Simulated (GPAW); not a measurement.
# AgI: what the settings do to the optical spectrum

Settings are changed, step by step, from a base run on AgI. The cell comes from an older database entry, whose edges can differ from later determinations, mostly by under a per cent.

Method: DFT, PBE, plane-wave PAW (GPAW data sets), scalar-relativistic, RPA, optical limit, in GPAW 26.7.0.

The database entry behind the starting cell differs from later determinations by our own check (about 0.3 % short), so it need not match the best structure at ambient conditions.

## (1) Starting point

Symmetry: F-43m, No. 216, cubic system. Conventional cell: a = 6.473 Å, b = 6.473 Å, c = 6.473 Å, α = 90.00°, β = 90.00°, γ = 90.00°. Nearest to I lie 4 Ag at 2.80 Å. Ag has 4 I at 2.80 Å nearest. Farther neighbours and most contacts between anions are not listed.

Coordinates:

```cif
data_structure
_symmetry_space_group_name_H-M 'P 1'
_symmetry_Int_Tables_number 1
_cell_length_a 4.5771
_cell_length_b 4.5771
_cell_length_c 4.5771
_cell_angle_alpha 60.000
_cell_angle_beta 60.000
_cell_angle_gamma 60.000
_cell_volume 67.80
loop_
_atom_site_label
_atom_site_type_symbol
_atom_site_fract_x
_atom_site_fract_y
_atom_site_fract_z
_atom_site_occupancy
I1 I 0.75000 0.75000 0.75000 1
Ag2 Ag 0.00000 0.00000 0.00000 1
```

## (2) Ground state

The self-consistent density comes first; it also tells whether there is a gap, which decides the occupations and the need for a Drude term.

This step: DFT, PBE, plane-wave PAW (GPAW data sets), scalar-relativistic, ground state (GPAW 26.7.0).

gs.py reads:

```python
from ase import Atoms
from ase.dft.bandgap import bandgap
from gpaw import GPAW, PW, FermiDirac

atoms = Atoms(['I', 'Ag'],
              cell=[[0.000000000000, 3.236500000000, 3.236500000000],
                    [3.236500000000, 0.000000000000, 3.236500000000],
                    [3.236500000000, 3.236500000000, 0.000000000000]],
              scaled_positions=[[0.750000000000, 0.750000000000, 0.750000000000],
                                [0.000000000000, 0.000000000000, 0.000000000000]],
              pbc=[True, True, True])
atoms.calc = GPAW(mode=PW(500), xc='PBE', kpts={'size': (6, 6, 6), 'gamma': True},
                  occupations=FermiDirac(0.05), maxiter=150, txt='gs.txt')
print('energy (eV)', atoms.get_potential_energy())
print('Fermi level (eV)', atoms.calc.get_fermi_level())
print('valence electrons', atoms.calc.get_number_of_electrons())
print('gap (eV)', bandgap(atoms.calc, output=None)[0])
print('direct gap (eV)', bandgap(atoms.calc, direct=True, output=None)[0])
atoms.calc.write('gs.gpw')
```

On the command line:

```
$ OMP_NUM_THREADS=1 python gs.py
```

Numbers of over 12 decimals in the logs are rounded to 6 here.

Log:

```text
__  _  _
 | _ |_)|_||  |
 |__||  | ||/\| - 26.7.0

Versions:
  Python: 3.12.14
  ASE:    3.29.0
  Numpy:  2.5.5
  Scipy:  1.18.1
  Libxc:  7.0.0

Input parameters:
  mode=PW(ecut=500.0),
  kpts=MonkhorstPack(size=(6, 6, 6), gamma=True),
  maxiter=150,
  occupations=Occupations(name='fermi-dirac', width=0.05, fixmagmom=False),
  xc=XC(name='PBE')

Diagonalizing LCAO Hamiltonian
Converting LCAO to pw mode

[...]
|          4 |        -1.122 |     2.000 |
|          5 |        -1.122 |     2.000 |
[...]
|         14 |         8.895 |     0.000 |
|         15 |         8.895 |     0.000 |

Gap: 1.337 eV
Transition (v -> c):
  (s=0, k=0, n=11, [0.00, 0.00, 0.00]) -> (s=0, k=0, n=12, [0.00, 0.00, 0.00])
No difference between direct/indirect transitions

--- standard output ---
energy (eV) -4.847518
Fermi level (eV) 3.855531
valence electrons 24.0
gap (eV) 1.337191
direct gap (eV) 1.337191
[key lines of the parts left out:]
Converged in 8 steps
Free energy:      -4.847518
dipole moment: (-15.058898, -15.058898, -15.058898)  # |e|*Ang
```

It took 6.8 s on 1 thread of Arm Neoverse V2, shared host; peak memory 0.15 GiB.

Numbers from this step:

| Property | Result |
| --- | --- |
| energy | -4.848 eV |
| Fermi energy | 3.856 eV |
| gap on the k-mesh | 1.337 eV |
| direct gap on the mesh | 1.337 eV |
| electrons | 24 |

There is a gap, 1.34 eV on this mesh (points off the mesh can give less), so no carriers' term is needed.

## (3) Bands for the response

The response needs many more empty bands than the density does.

This step: DFT, PBE, plane-wave PAW (GPAW data sets), scalar-relativistic, bands at fixed density (GPAW 26.7.0).

nscf.py reads:

```python
from ase.dft.bandgap import bandgap
from gpaw import GPAW, FermiDirac

calc = GPAW('gs.gpw').fixed_density(kpts={'size': (9, 9, 9), 'gamma': True}, nbands=52, convergence={'bands': 46},
                                    occupations=FermiDirac(0.001), txt='nscf.txt')
print('gap (eV)', bandgap(calc, output=None)[0])
print('direct gap (eV)', bandgap(calc, direct=True, output=None)[0])
print('top band over the Fermi level (eV)', min(calc.get_eigenvalues(kpt=k)[45] for k in range(len(calc.get_ibz_k_points()))) - calc.get_fermi_level())
calc.write('full.gpw', mode='all')
```

On the command line:

```
$ OMP_NUM_THREADS=1 python nscf.py
```

Log:

```text
Diagonalizing LCAO Hamiltonian
Converting LCAO to pw mode
convergence criteria:
- Maximum integral of absolute [eigenst]ate change: 4e-08 eV^2 / valence electron
maximum number of iterations: 150

SCF iterations
|iter     |      energy | eigst |  dens |
|iter:   1||             | +3.63 |       |
|iter:   2||             | +2.24 |       |
|iter:   3||             | +1.19 |       |
[...]
|iter:  11||             | -6.52 |       |
|iter:  12||             | -7.30 |       |
|iter:  13||             | -7.85c|       |
SCF steps: 13
  __  _  _
 | _ |_)|_||  |
 |__||  | ||/\| - 26.7.0

Versions:
  Python: 3.12.14
  ASE:    3.29.0
  Numpy:  2.5.5
  Scipy:  1.18.1
  Libxc:  7.0.0

Input parameters:
  mode=PW(ecut=500.0),
  convergence={'bands': 46},
  gpts=array([24, 24, 24]),
  kpts=MonkhorstPack(size=(9, 9, 9), gamma=True),
  maxiter=150,
  nbands=52,
  occupations=Occupations(name='fermi-dirac', width=0.001, fixmagmom=False),
  parallel={},
  xc=XC(name='PBE')

--- standard output ---
gap (eV) 1.337191
direct gap (eV) 1.337191
top band over the Fermi level (eV) 31.571034
```

The job ended after 59 s (1 thread; peak memory 0.21 GiB).

## (4) Dielectric function, RPA

Local fields let the induced charge screen the field inside the cell, which as a rule lowers ε, most along directions where the density is uneven.

This step: DFT, PBE, plane-wave PAW (GPAW data sets), scalar-relativistic, RPA, optical limit (GPAW 26.7.0).

df.py reads:

```python
from gpaw.response.df import DielectricFunction

df = DielectricFunction('full.gpw', frequencies={'type': 'nonlinear', 'domega0': 0.03, 'omega2': 8},
                        ecut=60,
                        eta=0.1,
                        nbands=46,
                        txt='df.txt')
for direction in ['x']:
    df.get_dielectric_function(xc='RPA', direction=direction, filename=f'df_{direction}.csv')
```

On the command line:

```
$ OMP_NUM_THREADS=1 python df.py
```

Log:

```text
Using integrator: PointIntegrator
NonLinearFrequencyDescriptor(from 0.000 to 89.957 eV, 531 points)
Nonperiodic BCs:  [False False False]
Using integrator: PointIntegrator
NonLinearFrequencyDescriptor(from 0.000 to 89.957 eV, 531 points)
Nonperiodic BCs:  [False False False]

Calculating chi0 body with:
    Ground state adapter containing:
    Number of spins: 1
    Number of kpoints: 729
    Number of irreducible kpoints: 35
    Number of completely occupied states: 12
    Number of partially occupied states: 12

    Linear response parametrization:
    q_c: [0.0, 0.0, 0.0]
[...]
Calculating chi0 optical extensions with:
    Ground state adapter containing:
    Number of spins: 1
    Number of kpoints: 729
    Number of irreducible kpoints: 35
    Number of completely occupied states: 12
    Number of partially occupied states: 12

    Linear response parametrization:
    Number of frequency points: 531
    Planewave cutoff: 60.0
    Number of bands: 46
    Number of planewaves: 65
    Broadening (eta): 0.1
Integrating chi0 head and wings.

Symmetries of q_c:
    Direct symmetries (Uq -> q): 24
    Indirect symmetries (TUq -> q): 24
In total 48 allowed symmetries.

35 groups of equivalent kpoints. 95.198903% reduction.

Integral kind: spectral function wings
```

Elapsed: 9.8 s, on 1 thread; peak memory 0.33 GiB.

Numbers from this step:

| Quantity | Value |
| --- | --- |
| electronic dielectric constant ε∞, mean over x, y and z (by symmetry where fewer were run) | 5.042 |
| main peak of Im epsilon, first axis | 5.519 eV |

The Im ε, E ∥ x has structure finer than the step of the table below, so its rows give means over 0.5 eV, whole bins alone (the curve runs from 0 to 21.9 eV). Peaks (eV: height): 1.95: 2.28, 3.30: 3.72, 3.81: 4.76, 4.70: 4.10, 5.51: 7.12, 6.93: 5.67, 8.03: 4.52.

Values under the direct gap are tails of Lorentzian lines. Table of Im ε, E ∥ x by photon energy; means over each step:

| photon energy (eV) | Im ε, E ∥ x |
| --- | --- |
| 0.5 | 0.0354 |
| 1.0 | 0.191 |
| 1.5 | 0.594 |
| 2.0 | 1.35 |
| 2.5 | 1.40 |
| 3.0 | 2.21 |
| 3.5 | 2.90 |
| 4.0 | 3.96 |
| 4.5 | 2.95 |
| 5.0 | 3.61 |
| 5.5 | 5.91 |
| 6.0 | 4.57 |
| 6.5 | 4.57 |
| 7.0 | 4.98 |
| 7.5 | 4.04 |
| 8.0 | 4.22 |
| 8.5 | 3.19 |
| 9.0 | 2.02 |
| 9.5 | 2.14 |
| 10.0 | 1.85 |
| 10.5 | 1.82 |
| 11.0 | 1.47 |
| 11.5 | 1.14 |
| 12.0 | 1.03 |
| 12.5 | 0.843 |
| 13.0 | 0.773 |
| 13.5 | 0.756 |
| 14.0 | 0.709 |
| 14.5 | 0.708 |
| 15.0 | 0.904 |
| 15.5 | 0.841 |
| 16.0 | 0.665 |
| 16.5 | 0.690 |
| 17.0 | 0.701 |
| 17.5 | 0.586 |
| 18.0 | 0.550 |
| 18.5 | 0.412 |
| 19.0 | 0.442 |
| 19.5 | 0.510 |
| 20.0 | 0.427 |
| 20.5 | 0.415 |
| 21.0 | 0.392 |
| 21.5 | 0.404 |

## (5) ALDA kernel

The adiabatic LDA kernel adds short-range exchange and correlation to the response; in crystals it binds no excitons.

This step: DFT, PBE, plane-wave PAW (GPAW data sets), scalar-relativistic, linear-response TDDFT with the ALDA kernel, optical limit (GPAW 26.7.0).

df.py: that of step 4 with these lines changed.

```diff
@@ -8,2 +8,2 @@
 for direction in ['x']:
-    df.get_dielectric_function(xc='RPA', direction=direction, filename=f'df_{direction}.csv')
+    df.get_dielectric_function(xc='ALDA', direction=direction, filename=f'df_{direction}.csv')
```

On the command line:

```
$ OMP_NUM_THREADS=1 python df.py
```

Log:

```text
Using integrator: PointIntegrator
NonLinearFrequencyDescriptor(from 0.000 to 89.957 eV, 531 points)
Nonperiodic BCs:  [False False False]
Using integrator: PointIntegrator
NonLinearFrequencyDescriptor(from 0.000 to 89.957 eV, 531 points)
Nonperiodic BCs:  [False False False]

Calculating chi0 body with:
    Ground state adapter containing:
    Number of spins: 1
    Number of kpoints: 729
    Number of irreducible kpoints: 35
    Number of completely occupied states: 12
    Number of partially occupied states: 12

    Linear response parametrization:
    q_c: [0.0, 0.0, 0.0]
[...]
Calculating chi0 optical extensions with:
    Ground state adapter containing:
    Number of spins: 1
    Number of kpoints: 729
    Number of irreducible kpoints: 35
    Number of completely occupied states: 12
    Number of partially occupied states: 12

    Linear response parametrization:
    Number of frequency points: 531
    Planewave cutoff: 60.0
    Number of bands: 46
    Number of planewaves: 65
    Broadening (eta): 0.1
Integrating chi0 head and wings.

Symmetries of q_c:
    Direct symmetries (Uq -> q): 24
    Indirect symmetries (TUq -> q): 24
In total 48 allowed symmetries.

35 groups of equivalent kpoints. 95.198903% reduction.

Integral kind: spectral function wings
```

Elapsed: 12 s, on 1 thread; peak memory 0.79 GiB.

This step gave:

| Quantity | Value |
| --- | --- |
| electronic dielectric constant ε∞, mean over x, y and z (by symmetry where fewer were run) | 5.265 |
| main peak of Im epsilon, first axis | 5.503 eV |

The Im ε has structure finer than the step of the table below, so its rows give means over 1 eV, whole bins alone (the curve runs from 0 to 21.9 eV). Peaks (eV: height): base run 1.9: 2.28, 3.3: 3.72, 3.8: 4.76, 4.7: 4.10, 5.5: 7.12, 6.9: 5.67, 8.0: 4.52; ALDA kernel 1.9: 2.42, 3.3: 4.02, 3.8: 5.24, 4.7: 4.40, 5.5: 7.44, 6.9: 6.22, 7.8: 5.02.

The runs together. The Im ε by photon energy; means over each step:

| photon energy (eV) | base run | ALDA kernel |
| --- | --- | --- |
| 1 | 0.298 | 0.311 |
| 2 | 1.10 | 1.17 |
| 3 | 2.28 | 2.48 |
| 4 | 3.29 | 3.53 |
| 5 | 4.11 | 4.41 |
| 6 | 4.76 | 4.90 |
| 7 | 4.86 | 5.38 |
| 8 | 3.88 | 4.08 |
| 9 | 2.24 | 2.20 |
| 10 | 1.97 | 2.00 |
| 11 | 1.51 | 1.48 |
| 12 | 0.986 | 0.979 |
| 13 | 0.777 | 0.790 |
| 14 | 0.714 | 0.744 |
| 15 | 0.870 | 0.921 |
| 16 | 0.692 | 0.695 |
| 17 | 0.674 | 0.661 |
| 18 | 0.530 | 0.517 |
| 19 | 0.454 | 0.459 |
| 20 | 0.439 | 0.421 |
| 21 | 0.398 | 0.390 |

ε∞ goes from 5.04 to 5.27 and the main peak goes from 5.52 to 5.50 eV, at about the same cost with the bands' step included (this step alone took 12 s, against 9.8 s).

## (6) Outcome

* electronic dielectric constant ε∞, mean over x, y and z (by symmetry where fewer were run) (RPA): 5.04
* main peak of Im epsilon, first axis: 5.52 eV

In words: ε∞ moves in “ALDA kernel” (+4 %). On the mesh the gap is 1.34 eV and the least direct gap 1.34 eV. In the base spectrum excitons and phonon-assisted transitions are missing; PBE gaps are as a rule too small, which pulls the onset down and ε∞ up. Spin-orbit coupling is left out although heavy atoms are present. The sum runs over mesh points, so small or evenly spaced maxima can still be ripples of the mesh. In this version of GPAW the matrix elements of the optical limit are incomplete, which can lower ε − 1 by up to a tenth where first-row anions or d states rule, and shift it by more in d metals.

[Machine, clock and banner lines and Python warnings are left out of the logs.]

[Logs are printed without paths, hosts, clocks, repeated set-up lines and the standing remarks that a program may print on its own settings, such as how far it seeks lower states.]

[Hosts, paths, dates, database ids (printed as entryN), source tags and the programs' standing remarks are cut or masked in the printed files.]
